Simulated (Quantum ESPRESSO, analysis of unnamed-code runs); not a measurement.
# AlAs (F-43m):H_i (+1), modes by finite differences (Quantum ESPRESSO)

Aim: the highest vibrational modes at H_i in AlAs (F-43m), charge +1, from forces under small displacements. Model: a cell of 54 host atoms with 1 H put in.

Calculated with Quantum ESPRESSO 7.5; Quantum ESPRESSO plane-wave DFT, PBE, GBRV 1.5 PBE potentials; relaxation and finite-displacement force constants of a defect supercell.

## (1) The starting structure

The cell holds 55 atoms: 27 Al, 27 As and 1 H. Cell: a = 12.163 Å, b = 12.163 Å, c = 12.163 Å, α = 60.0°, β = 60.0°, γ = 60.0°. It derives from AlAs. Nearest the centre at fractional (0.469, 0.469, 0.261): H55 at 0.03 Å, As28 at 1.55 Å, Al33 at 2.42 Å, Al45 at 2.43 Å, Al27 at 2.45 Å, As44 at 2.93 Å, As26 at 2.93 Å, As32 at 2.94 Å. The cell carries charge +1.

The host's cell was relaxed beforehand at this level; the supercell's shortest repeat is 12.2 Å, and it is sampled at the zone centre.

## (2) Relaxation

Harmonic modes want a structure without forces; the start is slightly displaced and has no symmetry.

Input file pw.in:

```
&CONTROL
  calculation = 'relax'
  prefix = 'pwscf'
  outdir = './tmp'
  pseudo_dir = './pseudo'
  tprnfor = .true.
  disk_io = 'low'
  nstep = 90
  forc_conv_thr = 0.00047
  etot_conv_thr = 0.0001
/
&SYSTEM
  ibrav = 0
  nat = 55
  ntyp = 3
  ecutwfc = 45
  ecutrho = 360
  nbnd = 116
  occupations = 'smearing'
  smearing = 'fd'
  degauss = 0.00073499
  tot_charge = 1
  nosym = .true.
/
&ELECTRONS
  conv_thr = 6d-08
  electron_maxstep = 100
  mixing_beta = 0.5
/
&IONS
  ion_dynamics = 'bfgs'
/
ATOMIC_SPECIES
Al    26.9815 al_pbe_v1.uspp.F.UPF
As    74.9216 as_pbe_v1.uspp.F.UPF
H      1.0080 h_pbe_v1.4.uspp.F.UPF
CELL_PARAMETERS angstrom
   0.0000000000    8.6006493620    8.6006493620
   8.6006493620    0.0000000000    8.6006493620
   8.6006493620    8.6006493620    0.0000000000
ATOMIC_POSITIONS crystal
Al     0.0000203858   -0.0004984972    0.0005006426
As     0.0828487256    0.0820884556    0.0830249705
Al     0.0006870398   -0.0015454747    0.3349837018
As     0.0846127751    0.0826763219    0.4162415361
Al    -0.0009288259    0.0008778091    0.6659727057
As     0.0811557650    0.0847127949    0.7498331850
Al    -0.0010726371    0.3311938844   -0.0011763869
As     0.0826696413    0.4178034585    0.0817865298
Al    -0.0024943829    0.3314383505    0.3355016985
As     0.0838596026    0.4163380145    0.4160558092
Al     0.0000644109    0.3315623320    0.6657690281
As     0.0842596016    0.4143320140    0.7509239966
Al     0.0002906564    0.6653581794    0.0012517676
As     0.0835826876    0.7498618846    0.0832766345
Al     0.0023196093    0.6667169193    0.3311465168
As     0.0855359706    0.7480055227    0.4159628396
Al     0.0029685084    0.6650275806    0.6671869935
As     0.0849470150    0.7493920963    0.7485162787
Al     0.3340354679   -0.0008181444    0.0004888981
As     0.4167500436    0.0820715647    0.0857588180
Al     0.3328631557    0.0006921407    0.3329954774
As     0.4170256776    0.0826321460    0.4152973223
Al     0.3323940993   -0.0013690704    0.6696032301
As     0.4161862896    0.0803388220    0.7516086118
Al     0.3347485444    0.3341104247   -0.0015848848
As     0.4154587405    0.4172317764    0.0839705815
Al     0.3345068202    0.3314133477    0.3348169646
As     0.4171336364    0.4159890668    0.4168146315
Al     0.3325238267    0.3341227459    0.6655331797
As     0.4186398876    0.4158324676    0.7500605693
Al     0.3336408582    0.6657663909    0.0008581680
As     0.4162532006    0.7514309166    0.0837373823
Al     0.3332891819    0.6637664984    0.3339821136
As     0.4173912554    0.7477058886    0.4154110537
Al     0.3344224784    0.6641269512    0.6694924992
As     0.4178198012    0.7497067074    0.7492051011
Al     0.6672534875    0.0006383127   -0.0009459745
As     0.7485761847    0.0846190521    0.0829543618
Al     0.6659429431    0.0011768971    0.3322179784
As     0.7517639096    0.0819055831    0.4165980942
Al     0.6659699652    0.0004898395    0.6663325826
As     0.7510718772    0.0828942685    0.7469548867
Al     0.6677384570    0.3292162558    0.0004047409
As     0.7492821085    0.4187431610    0.0825766321
Al     0.6663016035    0.3358769798    0.3310180728
As     0.7484465461    0.4177423957    0.4181053533
Al     0.6669137132    0.3350022818    0.6647189015
As     0.7497370011    0.4155461136    0.7501737201
Al     0.6671946070    0.6683311236   -0.0027563624
As     0.7509882979    0.7490349410    0.0840296553
Al     0.6664987903    0.6658574696    0.3329314529
As     0.7494042767    0.7500726435    0.4166079042
Al     0.6686076128    0.6676104868    0.6633185374
As     0.7499602929    0.7506280226    0.7482013102
H      0.4658680350    0.4708582916    0.2611740676
K_POINTS gamma
```

Run with:

```bash
$ OMP_NUM_THREADS=1 mpirun -n 4 pw.x -in pw.in > pw.out
```

Log:

```text
[shortened: banners, details of potentials and solvers, and blank lines are left out]
     gamma-point specific algorithms are used
     bravais-lattice index     =            0
     lattice parameter (alat)  =      22.9850  a.u.
     unit-cell volume          =    8586.5820 (a.u.)^3
     number of atoms/cell      =           55
     number of atomic types    =            3
     number of electrons       =       216.00
     number of Kohn-Sham states=          116
     kinetic-energy cutoff     =      45.0000  Ry
     charge density cutoff     =     360.0000  Ry
     scf convergence threshold =      6.0E-08
     mixing beta               =       0.5000
     number of iterations used =            8  plain     mixing
     energy convergence thresh.=      1.0E-04
     force convergence thresh. =      4.7E-04
     Exchange-correlation=  SLA  PW   PBX  PBC
                           (   1   4   3   4   0   0   0)
     nstep                     =           90
     crystal axes: (cart. coord. in units of alat)
               a(1) = (   0.000000   0.707107   0.707107 )
               a(2) = (   0.707107   0.000000   0.707107 )
               a(3) = (   0.707107   0.707107   0.000000 )
     PseudoPot. # 1 for Al read from file:
     al_pbe_v1.uspp.F.UPF
     Pseudo is Ultrasoft + core correction, Zval =  3.0
[...]
PseudoPot. # 2 for As read from file:
     as_pbe_v1.uspp.F.UPF
     Pseudo is Ultrasoft + core correction, Zval =  5.0
[...]
PseudoPot. # 3 for H  read from file:
     h_pbe_v1.4.uspp.F.UPF
     Pseudo is Ultrasoft, Zval =  1.0
     atomic species   valence    mass     pseudopotential
     Al                3.00    26.98150     Al( 1.00)
     As                5.00    74.92160     As( 1.00)
     H                 1.00     1.00800     H ( 1.00)
     No symmetry found
     site n.     atom                  positions (alat units)
         1        Al     tau(   1) = (   0.0000015   0.0003684  -0.0003381  )
         2        As     tau(   2) = (   0.1167528   0.1172904   0.1166282  )
         3        Al     tau(   3) = (   0.2357764   0.2373551  -0.0006070  )
         4        As     tau(   4) = (   0.3527882   0.3541575   0.1182913  )
[...]
number of k points=     1  Fermi-Dirac smearing, width (Ry)=  0.0007
                       cart. coord. in units 2pi/alat
        k(    1) = (   0.0000000   0.0000000   0.0000000), wk =   2.0000000
     Dense  grid:   495468 G-vectors     FFT dimensions: ( 144, 144, 144)
     Smooth grid:   174791 G-vectors     FFT dimensions: ( 100, 100, 100)
     starting charge     216.9268, renormalised to     216.0000
     Self-consistent Calculation
     iteration #  1     ecut=    45.00 Ry     beta= 0.50
     total energy              =   -1270.53617121 Ry
     estimated scf accuracy    <       2.37090176 Ry
     iteration #  2     ecut=    45.00 Ry     beta= 0.50
     total energy              =   -1270.59501777 Ry
     estimated scf accuracy    <       0.87145836 Ry
     iteration #  3     ecut=    45.00 Ry     beta= 0.50
     total energy              =   -1270.89042816 Ry
     estimated scf accuracy    <       0.77044444 Ry
[...]
c_bands:  2 eigenvalues not converged
[...]
c_bands:  1 eigenvalues not converged
[...]
estimated scf accuracy    <       0.00000405 Ry
[... 237 further cycles ...]
     iteration #  5     ecut=    45.00 Ry     beta= 0.50
     total energy              =   -1271.00609105 Ry
     estimated scf accuracy    <          6.5E-09 Ry
     iteration #  6     ecut=    45.00 Ry     beta= 0.50
     total energy              =   -1271.00609105 Ry
     estimated scf accuracy    <          1.3E-09 Ry
     iteration #  7     ecut=    45.00 Ry     beta= 0.50
     End of self-consistent calculation
          k = 0.0000 0.0000 0.0000 ( 21948 PWs)   bands (ev):
    -7.1532  -6.6668  -6.2370  -6.1913  -6.1908  -6.1243  -6.1240  -6.0983
    -6.0754  -5.9390  -5.8426  -5.8426  -5.8011  -5.8005  -5.7609  -5.4016
    -5.3915  -5.3912  -5.2951  -5.2905  -5.2899  -5.2828  -5.2667  -5.2663
    -5.2473  -5.2470  -5.2168  -0.6312  -0.4950  -0.4944  -0.4384  -0.4130
[...]
the Fermi energy is     5.0088 ev
!    total energy              =   -1271.00609105 Ry
     estimated scf accuracy    <          8.8E-11 Ry
     smearing contrib. (-TS)   =       0.00000000 Ry
     internal energy E=F+TS    =   -1271.00609105 Ry
     The total energy is F=E-TS. E is the sum of the following terms:
     one-electron contribution =      97.42707379 Ry
     hartree contribution      =      48.54762205 Ry
     xc contribution           =    -968.98516673 Ry
     ewald contribution        =    -447.99562016 Ry
     convergence has been achieved in   7 iterations
     Forces acting on atoms (cartesian axes, Ry/au):
     atom    1 type  1   force =     0.00017542    0.00023507    0.00014722
     atom    2 type  2   force =    -0.00002656   -0.00011275    0.00033811
     atom    3 type  1   force =    -0.00008708   -0.00015001    0.00025377
     atom    4 type  2   force =     0.00021382    0.00024474   -0.00022536
[...]
Total force =     0.002392     Total SCF correction =     0.000014
     Energy error            =      1.3E-05 Ry
     Gradient error          =      4.9E-04 Ry/Bohr
     number of scf cycles    =  32
     number of bfgs steps    =  31
     energy             old  =   -1271.0060779038 Ry
     energy             new  =   -1271.0060910469 Ry
     CASE: energy            _new < energy            _old
     new trust radius        =       0.0040996241 bohr
     new conv_thr            =       0.0000000006 Ry
ATOMIC_POSITIONS (crystal)
Al              -0.0012608856       -0.0020799053        0.0035087514
As               0.0830792904        0.0825978570        0.0843234951
Al              -0.0000953491       -0.0005943613        0.3348617400
As               0.0830291738        0.0822719800        0.4181813345
[...]
Self-consistent Calculation
     iteration #  1     ecut=    45.00 Ry     beta= 0.50
     total energy              =   -1271.00610187 Ry
     estimated scf accuracy    <       0.00000397 Ry
     iteration #  2     ecut=    45.00 Ry     beta= 0.50
     total energy              =   -1271.00610221 Ry
     estimated scf accuracy    <       0.00000127 Ry
     iteration #  3     ecut=    45.00 Ry     beta= 0.50
     total energy              =   -1271.00610245 Ry
     estimated scf accuracy    <       0.00000032 Ry
[...]
estimated scf accuracy    <       0.00000003 Ry
     iteration #  5     ecut=    45.00 Ry     beta= 0.50
     total energy              =   -1271.00610248 Ry
     estimated scf accuracy    <          7.7E-09 Ry
     iteration #  6     ecut=    45.00 Ry     beta= 0.50
     total energy              =   -1271.00610248 Ry
     estimated scf accuracy    <          2.0E-09 Ry
     iteration #  7     ecut=    45.00 Ry     beta= 0.50
     End of self-consistent calculation
          k = 0.0000 0.0000 0.0000 ( 21948 PWs)   bands (ev):
    -7.1537  -6.6681  -6.2369  -6.1916  -6.1909  -6.1241  -6.1239  -6.0984
    -6.0752  -5.9390  -5.8424  -5.8423  -5.8009  -5.8004  -5.7613  -5.4017
    -5.3918  -5.3911  -5.2940  -5.2908  -5.2903  -5.2818  -5.2663  -5.2662
    -5.2475  -5.2474  -5.2170  -0.6314  -0.4957  -0.4951  -0.4385  -0.4138
[...]
the Fermi energy is     5.0087 ev
!    total energy              =   -1271.00610248 Ry
     estimated scf accuracy    <          3.5E-10 Ry
     smearing contrib. (-TS)   =       0.00000000 Ry
     internal energy E=F+TS    =   -1271.00610248 Ry
     The total energy is F=E-TS. E is the sum of the following terms:
     one-electron contribution =      97.42687831 Ry
     hartree contribution      =      48.54762646 Ry
     xc contribution           =    -968.98523392 Ry
     ewald contribution        =    -447.99537334 Ry
     convergence has been achieved in   7 iterations
     Forces acting on atoms (cartesian axes, Ry/au):
     atom    1 type  1   force =     0.00023069    0.00023321    0.00027323
     atom    2 type  2   force =    -0.00014063   -0.00026109    0.00009645
     atom    3 type  1   force =     0.00002847   -0.00013313    0.00014198
     atom    4 type  2   force =     0.00026602    0.00018348   -0.00021228
[...]
Total force =     0.002235     Total SCF correction =     0.000036
     Energy error            =      1.1E-05 Ry
     Gradient error          =      4.7E-04 Ry/Bohr
     bfgs converged in  33 scf cycles and  32 bfgs steps
     (criteria: energy <  1.0E-04 Ry, force <  4.7E-04 Ry/Bohr)
     End of BFGS Geometry Optimization
     Final energy             =   -1271.0061024846 Ry
Begin final coordinates
ATOMIC_POSITIONS (crystal)
Al              -0.0012608856       -0.0020799053        0.0035087514
As               0.0830792904        0.0825978570        0.0843234951
Al              -0.0000953491       -0.0005943613        0.3348617400
As               0.0830291738        0.0822719800        0.4181813345
[...]
End final coordinates
   JOB DONE.
```

Elapsed: 22 min, on 4 MPI ranks of Arm Neoverse V1, shared host; peak memory 2.7 GiB; 89 min of CPU time.

The steps of the relaxation (22 of 33):

| step | energy less that of the first step (eV) |
| --- | --- |
| 0 | 0.0000 |
| 2 | -0.5048 |
| 3 | -0.6692 |
| 5 | -0.7697 |
| 6 | -0.8139 |
| 8 | -0.8859 |
| 9 | -0.9119 |
| 11 | -0.9681 |
| 12 | -0.9859 |
| 14 | -1.0088 |
| 15 | -1.0187 |
| 17 | -1.0347 |
| 18 | -1.0421 |
| 20 | -1.0534 |
| 21 | -1.0560 |
| 23 | -1.0591 |
| 24 | -1.0603 |
| 26 | -1.0618 |
| 27 | -1.0622 |
| 29 | -1.0630 |
| 30 | -1.0632 |
| 32 | -1.0635 |

The atoms that moved most (Å):

```
atom      dx      dy      dz  length
As28  -0.387  -0.394   0.387   0.675
 H55  -0.402  -0.356   0.378   0.657
Al29   0.278   0.294  -0.281   0.493
Al33   0.104  -0.088   0.106   0.173
Al27  -0.085  -0.106  -0.084   0.159
Al45  -0.090   0.109   0.062   0.154
As44  -0.062   0.043   0.031   0.082
As26  -0.061  -0.040  -0.029   0.079
```

From the first step to the last the energy fell by 1.064 eV, and the largest move was 0.67 Å (As28).

## (3) Displaced atoms

Forces at +u and −u give one row of force constants by a central difference; the threshold is tighter, since small differences of forces are read.

5 atoms, the light atom and those nearest to it (As26, As28, As32, As44 and H55) are moved by ±0.015 Å along x, y and z, one at a time: 30 runs. The first:

Input file pw.in:

```
&CONTROL
  calculation = 'scf'
  prefix = 'pwscf'
  outdir = './tmp'
  pseudo_dir = './pseudo'
  tprnfor = .true.
  disk_io = 'low'
/
&SYSTEM
  ibrav = 0
  nat = 55
  ntyp = 3
  ecutwfc = 45
  ecutrho = 360
  nbnd = 116
  occupations = 'smearing'
  smearing = 'fd'
  degauss = 0.00073499
  tot_charge = 1
  nosym = .true.
/
&ELECTRONS
  conv_thr = 1d-09
  electron_maxstep = 100
  mixing_beta = 0.5
  startingpot = 'file'
  startingwfc = 'file'
/
ATOMIC_SPECIES
Al    26.9815 al_pbe_v1.uspp.F.UPF
As    74.9216 as_pbe_v1.uspp.F.UPF
H      1.0080 h_pbe_v1.4.uspp.F.UPF
CELL_PARAMETERS angstrom
   0.0000000000    8.6006493620    8.6006493620
   8.6006493620    0.0000000000    8.6006493620
   8.6006493620    8.6006493620    0.0000000000
ATOMIC_POSITIONS crystal
Al    -0.0012608856   -0.0020799053    0.0035087514
As     0.0830792904    0.0825978570    0.0843234951
[... 23 atom lines left out ...]
As     0.4141344779    0.4152041745    0.0806026497
Al     0.3284184189    0.3277738022    0.3285961523
As     0.4392207318    0.4389134765    0.3488741833
[... 4 atom lines left out ...]
Al     0.3282677857    0.6810851220    0.3287491629
[... 11 atom lines left out ...]
Al     0.6814508305    0.3279146954    0.3285618684
[... 9 atom lines left out ...]
H      0.4905044399    0.4901449338    0.1951377041
K_POINTS gamma
```

Log:

```text
[shortened: banners, details of potentials and solvers, and blank lines are left out]
[banner, memory and clock lines left out]
     gamma-point specific algorithms are used
     bravais-lattice index     =            0
     lattice parameter (alat)  =      22.9850  a.u.
     unit-cell volume          =    8586.5820 (a.u.)^3
     number of atoms/cell      =           55
     number of atomic types    =            3
     number of electrons       =       216.00
     number of Kohn-Sham states=          116
     kinetic-energy cutoff     =      45.0000  Ry
     charge density cutoff     =     360.0000  Ry
     scf convergence threshold =      1.0E-09
     mixing beta               =       0.5000
     number of iterations used =            8  plain     mixing
     Exchange-correlation=  SLA  PW   PBX  PBC
                           (   1   4   3   4   0   0   0)
     crystal axes: (cart. coord. in units of alat)
               a(1) = (   0.000000   0.707107   0.707107 )
[...]
The initial density is read from file :
     ./tmp/pwscf.save/charge-density
     Self-consistent Calculation
     iteration #  1     ecut=    45.00 Ry     beta= 0.50
     total energy              =   -1271.00408859 Ry
     estimated scf accuracy    <       0.00573012 Ry
     iteration #  2     ecut=    45.00 Ry     beta= 0.50
[...]
total energy              =   -1271.00602778 Ry
     estimated scf accuracy    <          1.2E-09 Ry
     iteration # 10     ecut=    45.00 Ry     beta= 0.50
[...]
k = 0.0000 0.0000 0.0000 ( 21948 PWs)   bands (ev):
    -7.1543  -6.6690  -6.2372  -6.1916  -6.1905  -6.1248  -6.1236  -6.0986
[...]
the Fermi energy is     5.0092 ev
!    total energy              =   -1271.00602778 Ry
     estimated scf accuracy    <          5.4E-10 Ry
[...]
convergence has been achieved in  10 iterations
     Forces acting on atoms (cartesian axes, Ry/au):
     atom    1 type  1   force =     0.00015576    0.00030243    0.00026538
[...]
Total force =     0.006999     Total SCF correction =     0.000039
```

The job ended after 48 s (4 MPI ranks; peak memory 2.4 GiB; 3.2 min of CPU time).

Force on H55 when it is itself moved (eV/Å):

```csv
move,Fx,Fy,Fz
−x,0.0935,0.0714,-0.0720
+x,-0.0950,-0.0784,0.0778
−y,0.0730,0.0918,-0.0720
+y,-0.0767,-0.0965,0.0778
−z,-0.0767,-0.0784,0.0961
+z,0.0731,0.0714,-0.0924
```

The 30 runs took 23 min together.

## (4) The modes

The force constants among the moved atoms are symmetrised, corrected on the diagonal by the sum over all atoms, weighted by the masses and diagonalised.

Frequencies (cm⁻¹): 86, 177, 181, 181, 185, 185, 186, 186, 191, 202, 202, 211, 590, 590, 2109.

The highest, neighbours within 1.3 cm⁻¹ together:

```csv
mode (cm⁻¹),modes,mostly on,share
2109,1,H55,0.99
590,2,H55,1.00
211,1,3 As atoms,0.99
202,2,4 As atoms,1.00
191,1,3 As atoms,1.00
185,4,4 As atoms,1.00
```

With one mass changed (modes that lie mostly on that atom and can be followed):

| atom | new mass (u) | mode (cm⁻¹) | with the new mass (cm⁻¹) | old over new |
| --- | --- | --- | --- | --- |
| H55 | 2.014 | 2109 | 1501 | 1.405 |
| H55 | 2.014 | 590 | 418 | 1.412 |
| H55 | 2.014 | 590 | 418 | 1.412 |

## (5) Outcome

| Quantity | Value |
| --- | --- |
| atoms displaced | 5 |
| highest modes | 2109, 590 (2 modes), 211, 202 (2 modes) cm⁻¹ |
| highest mode lies on | H55, share 0.99 |

The highest mode lies at 2109 cm⁻¹, with a share of 0.99 on H55. In the relaxed cell the nearest neighbours of H55 are As28 at 1.53 Å, As44 at 2.66 Å and As26 at 2.66 Å. A mass of 2.01 u on H55 moves the 2109 cm⁻¹ mode to 1501 cm⁻¹, a ratio of 1.405 against 1.414 for the atom alone on a fixed wall. The host's spectrum isn't part of this session; modes inside it are discrete here only because the other atoms are held. The runs told in this session's steps took 46 min of wall time together, on 4 MPI ranks. Limits: harmonic modes at zero temperature, one cell at the zone centre, and PBE's own bond lengths, which move frequencies by a few per cent; hydrogen in a bridge or a short hydrogen bond is strongly anharmonic, and modes on the outer displaced atoms depend on the cut.

[Logs are printed without paths, hosts, clocks, repeated set-up lines and the standing remarks that a program may print on its own settings, such as how far it seeks lower states.]

[Hosts, paths, dates, database ids (printed as entryN), source tags and the programs' standing remarks are cut or masked in the printed files.]
